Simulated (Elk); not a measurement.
**Li2Se (Fm-3m): optical spectra by all-electron TDDFT kernels and BSE**

Can a cheap TDDFT kernel stand in for the Bethe-Salpeter equation in Li2Se (Fm-3m)?

Calculated with Elk 11.2.3 (patched build); PBE with a scissors shift, linear response and BSE, all-electron APW+lo.

This is a report of a sequence of runs, with most program output left out.

**1. The structure**

The structure is cubic, space group Fm-3m (No. 225). Conventional cell: a = 6.005 Å, b = 6.005 Å, c = 6.005 Å, α = 90.00°, β = 90.00°, γ = 90.00°. Nearest to Li lie 4 Se at 2.60 Å. Se has 8 Li at 2.60 Å nearest. Farther neighbours and most contacts between anions are not listed.

The cell and positions come from the Crystallography Open Database and are kept as given unless a step says otherwise.

**2. Ground state**

File elk.in:

```
tasks
  0

xctype
  20

rgkmax
  8.5

gmaxvr
  18.0

lmaxapw
  10

lmaxo
  8

nxlo
  2

lorbcnd
  .true.

autolinengy
  .true.

tshift
  .false.

ngridk
  6 6 6

swidth
  0.0005

maxscl
  80

sppath
  './'

avec
  -0.0000000000 5.6739026892 5.6739026892
  5.6739026892 -0.0000000000 5.6739026892
  5.6739026892 5.6739026892 0.0000000000

atoms
  2
  'Li.in'
  2
  0.2500000000 0.2500000000 0.2500000000
  0.7500000000 0.7500000000 0.7500000000
  'Se.in'
  1
  0.0000000000 0.0000000000 0.0000000000
```

Launch:

```sh
$ OMP_NUM_THREADS=8 elk > log
```

The job ended after 11 s (8 threads of Arm Neoverse V2, shared host; peak memory 0.36 GiB).

Gap 2.98 eV, least direct gap 3.38 eV on this mesh.

**3. TB09 potential**

The TB09 potential is fitted to give wider gaps than a GGA at the cost of a density functional; the difference of the two least direct gaps sets the scissors shift.

elk.in: that of step 2 with these lines changed.

```diff
@@ -4,3 +4,3 @@
 xctype
-  20
+  100 208 12
 
@@ -18,9 +18,3 @@
 
-nxlo
-  2
-
 lorbcnd
-  .true.
-
-autolinengy
   .true.
@@ -37,3 +31,12 @@
 maxscl
-  80
+  35
+
+mixtype
+  3
+
+epspot
+  1.e-5
+
+epsengy
+  1.0
```

Launch:

```sh
$ OMP_NUM_THREADS=8 elk > log
```

The job ended after 33 s (8 threads; peak memory 0.37 GiB).

Gap 4.14 eV, least direct gap 4.74 eV on this mesh. The potential's own target was not met, but the gap had settled. The shift taken is 1.359 eV.

**4. Shifted mesh for spectra**

Spectra converge faster on a mesh shifted off the symmetry points, so the states are solved again there.

elk.in: that of step 3 with these lines changed.

```diff
@@ -4,3 +4,3 @@
 xctype
-  100 208 12
+  20
 
@@ -18,3 +18,9 @@
 
+nxlo
+  2
+
 lorbcnd
+  .true.
+
+autolinengy
   .true.
@@ -25,3 +31,3 @@
 ngridk
-  6 6 6
+  4 4 4
 
@@ -31,12 +37,9 @@
 maxscl
-  35
+  80
 
-mixtype
-  3
+vkloff
+  0.05 0.15 0.25
 
-epspot
-  1.e-5
-
-epsengy
-  1.0
+nempty
+  10
```

Launch:

```sh
$ OMP_NUM_THREADS=8 elk > log
```

Wall time 28 s (8 threads); peak memory 0.38 GiB.

Gap 3.07 eV, least direct gap 3.52 eV on this mesh.

**5. Independent particles**

The simplest spectrum: a sum over transitions, no local fields.

elk.in: that of step 4 with these lines changed.

```diff
@@ -1,3 +1,4 @@
 tasks
-  0
+  120
+  121
 
@@ -33,8 +34,2 @@
 
-swidth
-  0.0005
-
-maxscl
-  80
-
 vkloff
@@ -44,2 +39,20 @@
   10
+
+swidth
+  0.00551
+
+scissor
+  0.04994
+
+gmaxrf
+  2.5
+
+wplot
+  274 100 0
+  0.0 0.5049
+
+optcomp
+  1 1
+  2 2
+  3 3
```

Launch:

```sh
$ OMP_NUM_THREADS=8 elk > log
```

The job ended after 1.8 s (8 threads; peak memory 0.21 GiB).

ε(0) = 4.24, tallest peak 12.7 at 7.07 eV.

**6. RPA with local fields**

Local fields come in through the Hartree kernel.

elk.in: that of step 5 with these lines changed.

```diff
@@ -1,4 +1,3 @@
 tasks
-  120
-  121
+  320
 
@@ -47,3 +46,3 @@
 gmaxrf
-  2.5
+  1.5
 
@@ -57,2 +56,5 @@
   3 3
+
+fxctype
+  1
```

Launch:

```sh
$ OMP_NUM_THREADS=8 elk > log
```

Run time: 4.7 s. Hardware: 8 threads; peak memory 0.26 GiB; 27 s of CPU time.

ε(0) = 3.64, tallest peak 8.85 at 7.07 eV.

**7. Bootstrap kernel**

The bootstrap kernel is long-ranged and tied to the screening, and can bind an exciton.

elk.in: that of step 6 with these lines changed.

```diff
@@ -58,3 +58,3 @@
 fxctype
-  1
+  210
```

Launch:

```sh
$ OMP_NUM_THREADS=8 elk > log
```

It took 4.8 s on 8 threads; peak memory 0.26 GiB; 27 s of CPU time.

ε(0) = 4.15, tallest peak 11.3 at 6.32 eV.

**8. Adiabatic LDA kernel**

A local kernel lacks the 1/q² term that binds excitons in a solid.

elk.in: that of step 7 with these lines changed.

```diff
@@ -58,3 +58,3 @@
 fxctype
-  210
+  3
```

Launch:

```sh
$ OMP_NUM_THREADS=8 elk > log
```

Run time: 6.3 s. Hardware: 8 threads; peak memory 0.26 GiB.

ε(0) = 3.78, tallest peak 9.45 at 7.07 eV.

**9. Inverse dielectric matrix**

The static inverse dielectric matrix screens the electron-hole attraction in the next steps.

elk.in: that of step 8 with these lines changed.

```diff
@@ -1,3 +1,3 @@
 tasks
-  320
+  180
 
@@ -46,3 +46,3 @@
 gmaxrf
-  1.5
+  2.5
 
@@ -56,5 +56,2 @@
   3 3
-
-fxctype
-  3
```

Launch:

```sh
$ OMP_NUM_THREADS=8 elk > log
```

The job ended after 61 s (8 threads; peak memory 0.27 GiB).

**10. BSE**

Light makes an electron and a hole together. The Bethe-Salpeter equation adds their screened attraction and their exchange, in a window of bands around the gap.

elk.in: that of step 9 with these lines changed.

```diff
@@ -1,3 +1,5 @@
 tasks
-  180
+  185
+  186
+  187
 
@@ -57,2 +59,8 @@
 
+nvbse
+  4
+
+ncbse
+  4
+
 sppath
```

Launch:

```sh
$ OMP_NUM_THREADS=8 elk > log
```

It took 43 s on 8 threads; peak memory 0.32 GiB.

ε(0) = 4.70, tallest peak 18.7 at 5.06 eV; lowest state 4.179 eV.

The ε₂, BSE has structure finer than the step of the table below, so its rows give means over 0.5 eV, whole bins alone (the curve runs from 0 to 13.7 eV). Peaks (eV: height): 4.21: 6.87, 5.06: 18.7, 6.32: 10.2.

Broadening 0.15 eV; scissors 1.36 eV from TB09; shifted mesh; transition window only; mean of xx, yy and zz. Limits: finite bands, cutoff and mesh; coarse k mesh; exciton not shown settled in the k mesh. The ε₂, BSE by photon energy; means over each step:

photon energy (eV), ε₂, BSE and a bar:
```
      0.5        0.0 
      1.0        0.0 
      1.5        0.1 
      2.0        0.1 
      2.5        0.2 
      3.0        0.3 #
      3.5        0.6 #
      4.0        3.4 ########
      4.5        3.9 ##########
      5.0       12.2 ##############################
      5.5        7.1 ##################
      6.0        7.6 ###################
      6.5        8.2 ####################
      7.0        6.6 ################
      7.5        4.1 ##########
      8.0        2.9 #######
      8.5        3.3 ########
      9.0        2.7 #######
      9.5        2.1 #####
     10.0        1.6 ####
     10.5        1.0 ##
     11.0        0.6 #
     11.5        0.2 #
     12.0        0.1 
     12.5        0.1 
     13.0        0.1
```

**11. BSE, triplet (no exchange term)**

elk.in: that of step 10 with these lines changed.

```diff
@@ -65,2 +65,5 @@
 
+hxbse
+  .false.
+
 sppath
```

Launch:

```sh
$ OMP_NUM_THREADS=8 elk > log
```

Run time: 32 s. Hardware: 8 threads; peak memory 0.29 GiB; 4.2 min of CPU time.

The lowest triplet lies at 4.135 eV; without spin-orbit coupling triplets are dark, so no spectrum is read.

**12. BSE, no direct term**

elk.in: that of step 11 with these lines changed.

```diff
@@ -65,3 +65,3 @@
 
-hxbse
+hdbse
   .false.
```

Launch:

```sh
$ OMP_NUM_THREADS=8 elk > log
```

The job ended after 14 s (8 threads; peak memory 0.32 GiB; 1.9 min of CPU time).

ε(0) = 3.70, tallest peak 8.92 at 7.12 eV; lowest state 4.892 eV.

**13. BSE, fewer transitions**

elk.in: that of step 12 with these lines changed.

```diff
@@ -60,9 +60,6 @@
 nvbse
-  4
+  3
 
 ncbse
-  4
-
-hdbse
-  .false.
+  3
```

Launch:

```sh
$ OMP_NUM_THREADS=8 elk > log
```

Run time: 31 s. Hardware: 8 threads; peak memory 0.29 GiB; 4.5 min of CPU time.

ε(0) = 4.42, tallest peak 17.9 at 5.06 eV; lowest state 4.181 eV.

**14. BSE, beyond Tamm-Dancoff**

elk.in: that of step 13 with these lines changed.

```diff
@@ -60,6 +60,9 @@
 nvbse
-  3
+  4
 
 ncbse
-  3
+  4
+
+bsefull
+  .true.
```

Launch:

```sh
$ OMP_NUM_THREADS=8 elk > log
```

Elapsed: 98 s, on 8 threads; peak memory 0.37 GiB.

ε(0) = 4.72, tallest peak 19.0 at 5.06 eV; lowest state 4.179 eV.

**15. BSE, more valence bands than there are**

elk.in: that of step 14 with these lines changed.

```diff
@@ -60,3 +60,3 @@
 nvbse
-  4
+  200
 
@@ -64,5 +64,2 @@
   4
-
-bsefull
-  .true.
```

Launch:

```sh
$ OMP_NUM_THREADS=8 elk > log
```

It took 0.42 s on 8 threads; peak memory 0.12 GiB.

The run stopped with an error after 0.42 s.

The program's words: Error(genidxbse): not enough valence states, reduce nvbse

The fault put into this input: more valence bands than there are.

**16. The spectra together**

All on the shifted 4×4×4 mesh, broadened by 0.15 eV. Times are wall times on 8 threads of Arm Neoverse V2, shared host, good to a factor of about two. BSE times leave out the screening step.

```tsv
level	ε(0)	tallest peak (eV)	height	lowest state (eV)	binding (eV)	time
independent particles	4.24	7.07	12.7	-	-	1.8 s
RPA with local fields	3.64	7.07	8.85	-	-	4.7 s
bootstrap kernel	4.15	6.32	11.3	-	-	4.8 s
adiabatic LDA kernel	3.78	7.07	9.45	-	-	6.3 s
BSE	4.70	5.06	18.7	4.179	0.704	43 s
BSE, triplet (no exchange term)	-	-	-	4.135	0.748	32 s
BSE, no direct term	3.70	7.12	8.92	4.892	-0.009	14 s
BSE, fewer transitions	4.42	5.06	17.9	4.181	0.702	31 s
BSE, beyond Tamm-Dancoff	4.72	5.06	19.0	4.179	0.704	98 s
```

**17. What came out**

| Item | Value |
| --- | --- |
| PBE gap | 2.98 eV |
| TB09 gap | 4.14 eV (loop not fully converged; the shift rests on it) |
| lowest exciton, BSE | 4.18 eV (not settled in the k mesh) |
| kernel nearest to BSE | bootstrap kernel |

In words: Judged by the weight under ε₂ up to 1 eV above the direct gap, bootstrap kernel comes nearest to BSE (35 % of it); the others hold 17 % (independent particles), 16 % (adiabatic LDA kernel) and 15 % (RPA with local fields). BSE puts the lowest exciton at 4.18 eV, 0.70 eV under the least direct gap on this mesh; one mesh cell's Coulomb term is 0.74 eV, so the binding is not shown settled. Local fields lower ε(0) from 4.24 to 3.64. BSE gives 4.70 from its narrow window of bands, against 3.70 without the direct term. No kernel puts its tallest peak under the direct gap; smaller peaks under it are not judged by this test. The variant «triplet (no exchange term)» moves the lowest state by −0.044 eV. The variant «no direct term» moves the lowest state by +0.713 eV. The variant «fewer transitions» moves the lowest state by +0.002 eV. The variant «beyond Tamm-Dancoff» moves the lowest state by under 1 meV. The mesh is coarse, so peak shapes are jagged and only trends between levels carry over. The shifted mesh breaks the symmetry, so axes that should agree can differ.

[Paths, hosts, dates, memory and timing lines, banners, echoed tables and standing remarks are left out of the program output.]

[Logs are printed without paths, hosts, clocks, repeated set-up lines and the standing remarks that a program may print on its own settings, such as how far it seeks lower states.]

[Runs of the session that timed out or met a known fault of the program may be left out.]

[Hosts, paths, dates, database ids (printed as entryN), source tags and the programs' standing remarks are cut or masked in the printed files.]
